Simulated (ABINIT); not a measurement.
An input for ABINIT 10.8.3 (NbAgO3 (Pm-3m)):

```
acell 3*1.0 Angstrom
rprim 
  4.023986000000 0.000000000000 0.000000000000
  0.000000000000 4.023986000000 0.000000000000
  0.000000000000 0.000000000000 4.023986000000
ntypat 3
znucl 41 47 8
natom 5
typat 1 2 3 3 3
xred 
  0.000000000000 0.000000000000 0.000000000000
  0.500000000000 0.500000000000 0.500000000000
  0.500000000000 0.000000000000 0.000000000000
  0.000000000000 0.500000000000 0.000000000000
  0.000000000000 0.000000000000 0.500000000000
pp_dirpath "pseudos"
pseudos "Nb.upf, Ag.upf, O.upf"
ecut 39
ngkpt 6 6 6
nshiftk 1
shiftk 0 0 0
kptopt 1
chksymbreak 0
nband 31
occopt 1
tolvrs 1e-10
nstep 60
prtwf 0
optforces 0
optstress 0
indata_prefix "in"
outdata_prefix "out"
tmpdata_prefix "tmp"
```

```sh
OMP_NUM_THREADS=1 mpirun -n 4 abinit run.abi > log
```

Estimate wall time and host memory on 4 MPI ranks of Arm Neoverse N1, shared host.

It took 76 s; on shared hardware allow 38 s to 2.5 min. Peak host memory was 0.35 GiB.

[Paths, hosts, dates, memory and timing lines, banners, echoed tables and standing remarks are left out of the program output.]

[Logs are printed without paths, hosts, clocks, repeated set-up lines and the standing remarks that a program may print on its own settings, such as how far it seeks lower states.]

[Runs of the session that timed out or met a known fault of the program may be left out.]

[Hosts, paths, dates, database ids (printed as entryN), source tags and the programs' standing remarks are cut or masked in the printed files.]

[G0W0 gaps are taken among the corrected bands and points alone; a level outside them can change the order at an edge.]

[Where the unnamed code stands beside ABINIT at settings called matched, ABINIT's density can come from a denser mesh and the files from another edition; pairs whose starting gaps differed by over 0.03 eV were left out, so agreement reads better than it is.]
